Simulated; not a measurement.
**What do other settings change for I-43d (COD entry) Si3N4, size series (28 atoms)?**

The cell holds 28 atoms: 12 Si and 16 N. Cell: a = 6.475 Å, b = 6.475 Å, c = 6.475 Å, α = 90.0°, β = 90.0°, γ = 90.0°. It derives from Si3N4 (I-43d, COD entry), repeated 1×1×1. I-43d (COD entry) Si3N4 (cell 6.475, 6.475, 6.475, 90, 90, 90), 1 x 1 x 1 conventional cells; every coordinate displaced by a Gaussian of 0.03 Å.

Geometry: as built.

Reference run: Kohn-Sham DFT, PBE, PAW (set soft_2), plane waves, cutoff 420 eV, k-mesh 2×2×2, gaussian smearing of 0.025 eV.

| Quantity | Value |
| --- | --- |
| r.m.s. force component | 0.96 eV/Å |
| pressure | 2.743 GPa |
| gap (highest filled to lowest empty level) | 3.745 eV |
| SCF cycles | 7 |
| time | 4.7 s on 4 threads of Arm Neoverse V2, shared host |

Variants, in no order:
A. norm-conserving potentials (1240 eV)
B. k-mesh 3×3×3
C. functional LDA
D. support functions medium
E. Γ point alone

**Question.** Rank the variants by how far their forces lie from the reference's, least first.

D, B, A, C, E.

| variant | Δ force, r.m.s. (meV/Å) | share of r.m.s. force (%) |
| --- | --- | --- |
| D. support functions medium | 0.512 | 0.0533 |
| B. k-mesh 3×3×3 | 2.46 | 0.256 |
| A. norm-conserving potentials (1240 eV) | 9.99 | 1.04 |
| C. functional LDA | 36.5 | 3.80 |
| E. Γ point alone | 211 | 22.0 |

[Hosts, paths, dates, database ids (printed as entryN), source tags and the programs' standing remarks are cut or masked in the printed files.]
